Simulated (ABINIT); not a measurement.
# Rb (Im-3m): phonons and their coupling to the electrons, part 2 of 5

How strong is the electron-phonon coupling in Rb (Im-3m)?

ABINIT 10.8.3; DFT PBE, scalar-relativistic, plane waves, PseudoDojo norm-conserving pseudopotentials.

So far. Step 3 (Relaxation): The volume changes by +3.9 % in this run and stands +3.9 % from the first cell. Step 4 (Ground state): The cell stands at -0.23 GPa: the relaxation ran with a smoothed and higher cutoff, and the difference is a stress of the finite basis. The relaxed cell has a = 5.677 Å (conventional setting).

The database entry behind the starting cell lists a temperature near 78 K, so it need not match the best structure at ambient conditions.

## (5) Linear response at Γ

At q = 0 one unit cell holds all displacements. The response is solved for single atoms along the cell's directions, and symmetry skips those that follow from others. The crystal is treated as a metal, which screens a static field, so no field response is asked.

dfpt_gamma.abi reads:

```

# common to the responses
getwfk_filepath "gso_WFK"
kptopt 2
nqpt 1
qpt 0.0 0.0 0.0
asr 0
chneut 0

# displacements
rfphon 1
rfatpol 1 1
rfdir 1 1 1
tolvrs 1.0d-10
prtwf 0
prtpot 1

# basis, mesh and filling
ecut 20.0
ngkpt 8 8 8
nshiftk 1
shiftk 0.0 0.0 0.0
istwfk *1
occopt 7
tsmear 0.01
nband 10
nstep 100
diemac 1000000.0
prtebands 0
prtgsr 0

# cell and atoms
acell 9.290120454 9.290120454 9.290120454
rprim 
    -0.5773502692 0.5773502692 0.5773502692
    0.5773502692 -0.5773502692 0.5773502692
    0.5773502692 0.5773502692 -0.5773502692
ntypat 1
znucl 37
natom 1
typat 1
xred 
    0.0 0.0 0.0
pp_dirpath "./pseudo"
pseudos "Rb.upf"
```

Run with:

```bash
$ OMP_NUM_THREADS=1 mpirun -n 4 abinit dfpt_gamma.abi > dfpt_gamma.log
```

Numbers of over 12 decimals in the logs are rounded to 6 here.

dfpt_gamma.abo, the main output file:

```text
[banners, grids, parts of the stress and lines that vanish by symmetry left out]
- input  file    -> dfpt_gamma.abi
- output file    -> dfpt_gamma.abo
- root for input  files -> dfpt_gammai
- root for output files -> dfpt_gammao

 Symmetries : space group Im -3 m (#229); Bravais cI (body-center cubic)
================================================================================
 Values of the parameters that define the memory need of the present run (RF).
     intxc =       0      iscf =       7    lmnmax =       7     lnmax =       7
     mgfft =      40  mpssoang =       4    mqgrid =    3001     natom =       1
  nloc_mem =       1    nspden =       1   nspinor =       1    nsppol =       1
      nsym =      48    n1xccc =    2501    ntypat =       1    occopt =       7
   xclevel =       2
-    mband =          10        mffmem =           1         mkmem =          65
-   mkqmem =          65        mk1mem =          65           mpw =        2659
      nfft =       64000          nkpt =         260
- my_mband =          10
================================================================================
================================================================================

--------------------------------------------------------------------------------
------------- Echo of variables that govern the present computation ------------
--------------------------------------------------------------------------------
-
- outvars: echo of selected default values
-   iomode0 =  0 , fftalg0 =312 , wfoptalg0 =  0
-
- outvars: echo of global parameters not present in the input file
-  max_nthreads =    1
-
 -outvars: echo values of preprocessed input variables --------
            acell      9.2901204540E+00  9.2901204540E+00  9.2901204540E+00 Bohr
              amu      8.54678000E+01
              asr           0
           chneut           0
             ecut      2.00000000E+01 Hartree
-          fftalg         312
           istwfk        1    0    0    0    1    0    0    0    0    0
                         0    0    0    0    0    0    0    0    0    0
                         0    0    0    0    0    0    0    0    0    1
                         0    0    0    1    0    0    0    0    0    0
                         0    0    0    0    0    0    0    0    0    0
                       outvar_i_n : Printing only first  50 k-points.
              ixc     -101130
              kpt      0.00000000E+00  0.00000000E+00  0.00000000E+00
                       1.25000000E-01  0.00000000E+00  0.00000000E+00
                       2.50000000E-01  0.00000000E+00  0.00000000E+00
                       3.75000000E-01  0.00000000E+00  0.00000000E+00
                       [...]
                       outvar_i_n : Printing only first  50 k-points.
           kptopt           2
         kptrlatt        8    0    0      0    8    0      0    0    8
          kptrlen      7.43209636E+01
P           mkmem          65
P          mkqmem          65
P          mk1mem          65
            natom           1
            nband          10
           nbdbuf           2
            ngfft          40      40      40
             nkpt         260
             nqpt           1
            nstep         100
             nsym          48
           ntypat           1
              occ      2.000000  2.000000  2.000000  2.000000  1.000000  0.000000
                       0.000000  0.000000  0.000000  0.000000
                       2.000000  2.000000  2.000000  2.000000  1.000000  0.000000
                       0.000000  0.000000  0.000000  0.000000
                       [...]
                       prtocc : prtvol=0, do not print more k-points.
           occopt           7
        optdriver           1
        prtebands           0
           prtgsr           0
           prtpot           1
            prtwf           0
           rfphon           1
            rprim     -5.7735026920E-01  5.7735026920E-01  5.7735026920E-01
                       5.7735026920E-01 -5.7735026920E-01  5.7735026920E-01
                       5.7735026920E-01  5.7735026920E-01 -5.7735026920E-01
          spgroup         229
           symrel      1  0  0   0  1  0   0  0  1      -1  0  0   0 -1  0   0  0 -1
                      -1 -1 -1   0  0  1   0  1  0       1  1  1   0  0 -1   0 -1  0
                       0  1  0   1  0  0  -1 -1 -1       0 -1  0  -1  0  0   1  1  1
                       0  0  1  -1 -1 -1   1  0  0       0  0 -1   1  1  1  -1  0  0
                       [...]
           tolvrs      1.00000000E-10
            typat      1
              wtk        0.00195    0.00391    0.00391    0.00391    0.00195    0.00391
                         0.00391    0.00391    0.00391    0.00391    0.00391    0.00391
                         0.00391    0.00391    0.00391    0.00391    0.00391    0.00391
                         0.00391    0.00391    0.00391    0.00391    0.00391    0.00391
                       [...]
                       outvars : Printing only first  50 k-points.
            znucl       37.00000

================================================================================

 chkinp: Checking input parameters for consistency.

================================================================================
== DATASET  1 ==================================================================
-   mpi_nproc: 4, omp_nthreads: 1 (-1 if OMP is not activated)

--- !DatasetInfo
iteration_state: {dtset: 1, }
dimensions: {natom: 1, nkpt: 260, mband: 10, nsppol: 1, nspinor: 1, nspden: 1, mpw: 2659, }
cutoff_energies: {ecut:  20.0, pawecutdg:  -1.0, }
electrons: {nelect:   9.00000000E+00, charge:   0.00000000E+00, occopt:   7.00000000E+00, tsmear:   1.00000000E-02, }
meta: {optdriver: 1, rfphon: 1, }
...

 mkfilename: getwfk from: gso_WFK

 Real(R)+Recip(G) space primitive vectors, cartesian coordinates (Bohr,Bohr^-1):
 R(1)= -5.3636535  5.3636535  5.3636535  G(1)=  0.0000000  0.0932200  0.0932200
 R(2)=  5.3636535 -5.3636535  5.3636535  G(2)=  0.0932200  0.0000000  0.0932200
 R(3)=  5.3636535  5.3636535 -5.3636535  G(3)=  0.0932200  0.0932200  0.0000000
 Unit cell volume ucvol=  6.1722306E+02 bohr^3
 Angles (23,13,12)=  1.09471221E+02  1.09471221E+02  1.09471221E+02 degrees
 setup1 : take into account q-point for computing boxcut.

 getcut: wavevector=  0.0000  0.0000  0.0000  ngfft=  40  40  40
         ecut(hartree)=     20.000   => boxcut(ratio)=   2.14008

--- Pseudopotential description ------------------------------------------------
- pspini: atom type   1  psp file is ./pseudo/Rb.upf

   3.05146072E+02                                ecore*ucvol(ha*bohr**3)
--------------------------------------------------------------------------------

 ==>  initialize data related to q vector <==

 The list of irreducible perturbations for this q vector is:
    1)    idir= 1    ipert=   1

================================================================================

 The perturbation idir=   2  ipert=   1 is
 symmetric of a previously calculated perturbation.
 So, its SCF calculation is not needed.

 The perturbation idir=   3  ipert=   1 is
 symmetric of a previously calculated perturbation.
 So, its SCF calculation is not needed.

--------------------------------------------------------------------------------
 Perturbation wavevector (in red.coord.)   0.000000  0.000000  0.000000
 Perturbation : displacement of atom   1   along direction   1
 Found     6 symmetries that leave the perturbation invariant.
 symkpt : the number of k-points, thanks to the symmetries,
 is reduced to    65 .

--------------------------------------------------------------------------------

--------------------------------------------------------------------------------

 dfpt_looppert : total number of electrons, from k and k+q
  fully or partially occupied states are    9.000000E+00 and    9.000000E+00.
 Initialisation of the first-order wave-functions :
  ireadwf=   0

--- !BeginCycle
iteration_state: {dtset: 1, }
solver: {iscf: 7, nstep: 100, nline: 4, wfoptalg: 0, }
tolerances: {tolvrs: 1.00E-10, }
...

     iter   2DEtotal(Ha)        deltaE(Ha) residm    vres2
-ETOT  1  0.957497     -1.588E+03 4.724E+00 1.267E+03
 ETOT  2  4.50867958128072E-02 -9.124E-01 1.656E-02 7.845E+01
 ETOT  3  2.39092130058793E-03 -4.270E-02 2.153E-04 3.571E+00
 ETOT  4  1.18481946714155E-04 -2.272E-03 2.305E-05 6.431E-01
 ETOT  5  3.17012525954397E-05 -8.678E-05 6.484E-06 6.050E-02
 ETOT  6  2.33102929030338E-05 -8.391E-06 8.455E-07 5.287E-04
 ETOT  7  2.32374783024625E-05 -7.281E-08 8.790E-09 1.585E-05
 ETOT  8  2.32362352505788E-05 -1.243E-09 2.100E-10 7.194E-07
 ETOT  9  2.32360349343708E-05 -2.003E-10 7.800E-12 4.189E-09
 ETOT 10  2.32360558527489E-05  2.092E-11 5.238E-13 3.783E-11

 At SCF step   10       vres2   =  3.78E-11 < tolvrs=  1.00E-10 =>converged.
================================================================================

 ----iterations are completed or convergence reached----

 Mean square residual over all n,k,spin=   82.685E-16; max=  52.376E-14

 Thirteen components of 2nd-order total energy (hartree) are
 1,2,3: 0th-order hamiltonian combined with 1st-order wavefunctions
     kin0=   1.14033731E+03 eigvalue=   2.42567628E+02  local=  -6.35029675E+02
 4,5,6: 1st-order hamiltonian combined with 1st and 0th-order wfs
 loc psp =  -1.26164715E+03  Hartree=   4.47122639E+02     xc=  -1.31054945E+02
 note that "loc psp" includes a xc core correction that could be resolved
 7,8,9: eventually, occupation + non-local contributions
    edocc=   1.06605908E+02     enl0=   4.17913698E+02   enl1=  -1.91527799E+03
 1-9 gives the relaxation energy (to be shifted if some occ is /=2.0)
   erelax=  -1.58846257E+03
 10,11,12 Non-relaxation  contributions : frozen-wavefunctions and Ewald
 fr.local=   6.62144460E+02 fr.nonlo=   9.57638908E+02  Ewald=   0.00000000E+00
 13,14 Frozen wf xc core corrections (1) and (2)
 frxc 1  =  -2.33351969E+02  frxc 2 =   2.02031193E+02
 Resulting in :
 2DEtotal=    0.2323605585E-04 Ha. Also 2DEtotal=    0.632285290642E-03 eV
    (2DErelax=   -1.5884625685E+03 Ha. 2DEnonrelax=    1.5884625917E+03 Ha)
    (  non-var. 2DEtotal :    2.4059729043E-05 Ha)

================================================================================

 ---- first-order wavefunction calculations are completed ----

 ==> Compute Derivative Database <==

  2nd-order matrix (non-cartesian coordinates, masses not included,
   asr not included )
     j1       j2             matrix element
  dir pert dir pert     real part     imaginary part

   1    1   1    1         0.0000240498         0.0000000000
   1    1   2    1        -0.0000080166         0.0000000000
   1    1   3    1        -0.0000080166         0.0000000000
   1    1   2    3         0.0000000000         0.0000000000
   1    1   3    3         0.0000000000         0.0000000000

   2    1   1    1        -0.0000080166         0.0000000000
   2    1   2    1         0.0000240498         0.0000000000
   2    1   3    1        -0.0000080166         0.0000000000
   2    1   1    3         0.0000000000         0.0000000000
   2    1   3    3         0.0000000000         0.0000000000

   3    1   1    1        -0.0000080166         0.0000000000
   3    1   2    1        -0.0000080166         0.0000000000
   3    1   3    1         0.0000240498         0.0000000000
   3    1   1    3         0.0000000000         0.0000000000
   3    1   2    3         0.0000000000         0.0000000000

   1    3   2    1         0.0000000000         0.0000000000
   1    3   3    1         0.0000000000         0.0000000000

   2    3   1    1         0.0000000000         0.0000000000
   2    3   3    1         0.0000000000         0.0000000000

   3    3   1    1         0.0000000000         0.0000000000
   3    3   2    1         0.0000000000         0.0000000000

  Dynamical matrix, in cartesian coordinates,
   if specified in the inputs, asr has been imposed
     j1       j2             matrix element
  dir pert dir pert     real part    imaginary part

   1    1   1    1         0.0000002787         0.0000000000
   1    1   2    1        -0.0000000000         0.0000000000
   1    1   3    1        -0.0000000000         0.0000000000

   2    1   1    1        -0.0000000000         0.0000000000
   2    1   2    1         0.0000002787         0.0000000000
   2    1   3    1        -0.0000000000         0.0000000000

   3    1   1    1        -0.0000000000         0.0000000000
   3    1   2    1        -0.0000000000         0.0000000000
   3    1   3    1         0.0000002787         0.0000000000

  Phonon wavevector (reduced coordinates) :  0.00000  0.00000  0.00000
 Phonon energies in Hartree :
   1.337376E-06  1.337376E-06  1.337377E-06
 Phonon frequencies in cm-1    :
-  2.935201E-01  2.935202E-01  2.935204E-01

== END DATASET(S) ==============================================================
================================================================================

 -outvars: echo values of variables after computation
            acell      9.2901204540E+00  9.2901204540E+00  9.2901204540E+00 Bohr
           etotal      2.3236055853E-05
            fcart      0.0000000000E+00  0.0000000000E+00  0.0000000000E+00
           strten      0.0000000000E+00  0.0000000000E+00  0.0000000000E+00
================================================================================
```

Run time: 15 s. Hardware: 4 MPI ranks of Intel Xeon Platinum 8488C (Sapphire Rapids), shared host.

With one atom there are acoustic modes alone, which should vanish; they come out at 0.29 cm⁻¹ in size, the error that the sum rule removes later.

## (6) Linear response on the mesh

Linear response treats each wavevector of the 4×4×4 mesh in the unit cell; the first-order potentials are kept for the electron-phonon matrix elements.

dfpt_q.abi reads:

```
ndtset 7

# wavevectors
qpt1 0.25 0.0 0.0
qpt2 0.5 0.0 0.0
qpt3 0.25 0.25 0.0
qpt4 0.25 0.25 0.25
qpt5 -0.25 0.25 0.25
qpt6 0.5 0.5 0.25
qpt7 0.5 0.5 0.5

# displacements
getwfk_filepath "gso_WFK"
getwfq_filepath "gso_WFK"
kptopt 3
nqpt 1
rfphon 1
rfatpol 1 1
rfdir 1 1 1
tolvrs 1.0d-10
prtwf 0
prtpot 1

# basis, mesh and filling
ecut 20.0
ngkpt 8 8 8
nshiftk 1
shiftk 0.0 0.0 0.0
istwfk *1
occopt 7
tsmear 0.01
nband 10
nstep 100
diemac 1000000.0
prtebands 0
prtgsr 0

# cell and atoms
acell 9.290120454 9.290120454 9.290120454
rprim 
    -0.5773502692 0.5773502692 0.5773502692
    0.5773502692 -0.5773502692 0.5773502692
    0.5773502692 0.5773502692 -0.5773502692
ntypat 1
znucl 37
natom 1
typat 1
xred 
    0.0 0.0 0.0
pp_dirpath "./pseudo"
pseudos "Rb.upf"
```

Run with:

```bash
$ OMP_NUM_THREADS=1 mpirun -n 4 abinit dfpt_q.abi > dfpt_q.log
```

dfpt_q.abo, the main output file:

```text
[banners, grids, parts of the stress and lines that vanish by symmetry left out]
- input  file    -> dfpt_q.abi
- output file    -> dfpt_q.abo
- root for input  files -> dfpt_qi
[...]
DATASET    1 : space group Im -3 m (#229); Bravais cI (body-center cubic)
[...]
nfft =       64000          nkpt =         512
[...]
DATASET    2 : space group Im -3 m (#229); Bravais cI (body-center cubic)
[...]
nfft =       64000          nkpt =         512
[...]
DATASET    3 : space group Im -3 m (#229); Bravais cI (body-center cubic)
[...]
nfft =       64000          nkpt =         512
[...]
DATASET    4 : space group Im -3 m (#229); Bravais cI (body-center cubic)
[...]
nfft =       64000          nkpt =         512
[...]
DATASET    5 : space group Im -3 m (#229); Bravais cI (body-center cubic)
[...]
nfft =       64000          nkpt =         512
[...]
DATASET    6 : space group Im -3 m (#229); Bravais cI (body-center cubic)
[...]
nfft =       64000          nkpt =         512
[...]
DATASET    7 : space group Im -3 m (#229); Bravais cI (body-center cubic)
[...]
nfft =       64000          nkpt =         512
[...]
== DATASET  1 ==================================================================
[...]
cutoff_energies: {ecut:  20.0, pawecutdg:  -1.0, }
[...]
Perturbation : displacement of atom   1   along direction   1
[...]
-ETOT  1   1.683879     -1.678E+03 4.736E+00 1.699E+04
 ETOT  2  0.462397     -1.221E+00 5.074E-02 5.584E+03
 ETOT  3  0.271110     -1.913E-01 5.419E-04 7.287E+02
 ETOT  4  0.251281     -1.983E-02 9.254E-05 2.065E+02
 ETOT  5  0.244260     -7.021E-03 2.105E-05 1.365E+00
[...]
At SCF step   16       vres2   =  4.32E-11 < tolvrs=  1.00E-10 =>converged.
[...]
Perturbation : displacement of atom   1   along direction   2
[...]
-ETOT  1   1.012600     -1.591E+03 4.727E+00 1.322E+03
[...]
At SCF step   13       vres2   =  5.64E-11 < tolvrs=  1.00E-10 =>converged.
[...]
Phonon wavevector (reduced coordinates) :  0.25000  0.00000  0.00000
 Phonon energies in Hartree :
[...]
Phonon frequencies in cm-1    :
-  6.594920E+00  2.104203E+01  3.302787E+01
[...]
== DATASET  2 ==================================================================
[...]
cutoff_energies: {ecut:  20.0, pawecutdg:  -1.0, }
[...]
Perturbation : displacement of atom   1   along direction   1
[...]
-ETOT  1   1.506767     -1.674E+03 4.727E+00 1.785E+03
[...]
At SCF step   13       vres2   =  5.79E-11 < tolvrs=  1.00E-10 =>converged.
[...]
Perturbation : displacement of atom   1   along direction   2
[...]
-ETOT  1   1.071653     -1.595E+03 4.729E+00 1.286E+03
[...]
At SCF step   13       vres2   =  5.67E-11 < tolvrs=  1.00E-10 =>converged.
[...]
Phonon wavevector (reduced coordinates) :  0.50000  0.00000  0.00000
 Phonon energies in Hartree :
[...]
Phonon frequencies in cm-1    :
-  9.065661E+00  2.990592E+01  4.724934E+01
[...]
== DATASET  3 ==================================================================
[...]
cutoff_energies: {ecut:  20.0, pawecutdg:  -1.0, }
[...]
Perturbation : displacement of atom   1   along direction   1
[...]
-ETOT  1   1.240564     -1.632E+03 4.734E+00 1.544E+03
[...]
Perturbation : displacement of atom   1   along direction   3
[...]
-ETOT  1   1.074914     -1.595E+03 4.731E+00 1.296E+03
[...]
Phonon wavevector (reduced coordinates) :  0.25000  0.25000  0.00000
 Phonon energies in Hartree :
[...]
Phonon frequencies in cm-1    :
-  1.802284E+01  3.296591E+01  4.326847E+01
[...]
== DATASET  4 ==================================================================
[...]
cutoff_energies: {ecut:  20.0, pawecutdg:  -1.0, }
[...]
Perturbation : displacement of atom   1   along direction   1
[...]
-ETOT  1   1.239244     -1.635E+03 4.729E+00 1.291E+03
[...]
Phonon wavevector (reduced coordinates) :  0.25000  0.25000  0.25000
 Phonon energies in Hartree :
[...]
Phonon frequencies in cm-1    :
-  3.522381E+01  3.522381E+01  3.522381E+01
[...]
== DATASET  5 ==================================================================
[...]
cutoff_energies: {ecut:  20.0, pawecutdg:  -1.0, }
[...]
Perturbation : displacement of atom   1   along direction   1
[...]
-ETOT  1   1.299554     -1.635E+03 4.735E+00 2.470E+03
[...]
Phonon wavevector (reduced coordinates) : -0.25000  0.25000  0.25000
 Phonon energies in Hartree :
[...]
Phonon frequencies in cm-1    :
-  3.038834E+01  3.038834E+01  3.323727E+01
[...]
== DATASET  6 ==================================================================
[...]
cutoff_energies: {ecut:  20.0, pawecutdg:  -1.0, }
[...]
Perturbation : displacement of atom   1   along direction   1
[...]
-ETOT  1   1.467586     -1.652E+03 4.731E+00 1.365E+03
[...]
Perturbation : displacement of atom   1   along direction   3
[...]
-ETOT  1   1.242817     -1.617E+03 4.734E+00 1.305E+03
[...]
At SCF step   14       vres2   =  5.34E-11 < tolvrs=  1.00E-10 =>converged.
[...]
Phonon wavevector (reduced coordinates) :  0.50000  0.50000  0.25000
 Phonon energies in Hartree :
[...]
Phonon frequencies in cm-1    :
-  3.054915E+01  3.761912E+01  4.547961E+01
[...]
== DATASET  7 ==================================================================
[...]
cutoff_energies: {ecut:  20.0, pawecutdg:  -1.0, }
[...]
Perturbation : displacement of atom   1   along direction   1
[...]
-ETOT  1   1.516047     -1.634E+03 4.733E+00 1.276E+03
[...]
ETOT 10  0.543166     -1.046E-11 1.227E-12 2.095E-09
 ETOT 11  0.543166     -1.683E-11 3.039E-14 8.641E-11
 At SCF step   11       vres2   =  8.64E-11 < tolvrs=  1.00E-10 =>converged.
[...]
Phonon wavevector (reduced coordinates) :  0.50000  0.50000  0.50000
 Phonon energies in Hartree :
[...]
Phonon frequencies in cm-1    :
-  4.411105E+01  4.411105E+01  4.411105E+01
[...]
fcart7     0.0000000000E+00  0.0000000000E+00  0.0000000000E+00
       
================================================================================
```

Wall time 17 min (4 MPI ranks).

This step gave:

- lowest mode on the q mesh (acoustic ones at the zone centre apart): 6.59 cm⁻¹

Frequencies (cm⁻¹) before the sum rule at the irreducible wavevectors but Γ, which is solved apart; negative means imaginary. Frequencies by wavevector:

```
  q (fractions)  star  mode 1  mode 2  mode 3
       0.25 0 0    12    6.59   21.04   33.03
        0.5 0 0     6    9.07   29.91   47.25
    0.25 0.25 0    24   18.02   32.97   43.27
 0.25 0.25 0.25     2   35.22   35.22   35.22
-0.25 0.25 0.25     6   30.39   30.39   33.24
   0.5 0.5 0.25    12   30.55   37.62   45.48
    0.5 0.5 0.5     1   44.11   44.11   44.11
```

(Continued in part 3 of 5.)

[Host names and launcher messages were left out of these logs when they were recorded.]

[Logs are printed without paths, hosts, clocks, repeated set-up lines and the standing remarks that a program may print on its own settings, such as how far it seeks lower states.]

[Hosts, paths, dates, database ids (printed as entryN), source tags and the programs' standing remarks are cut or masked in the printed files.]
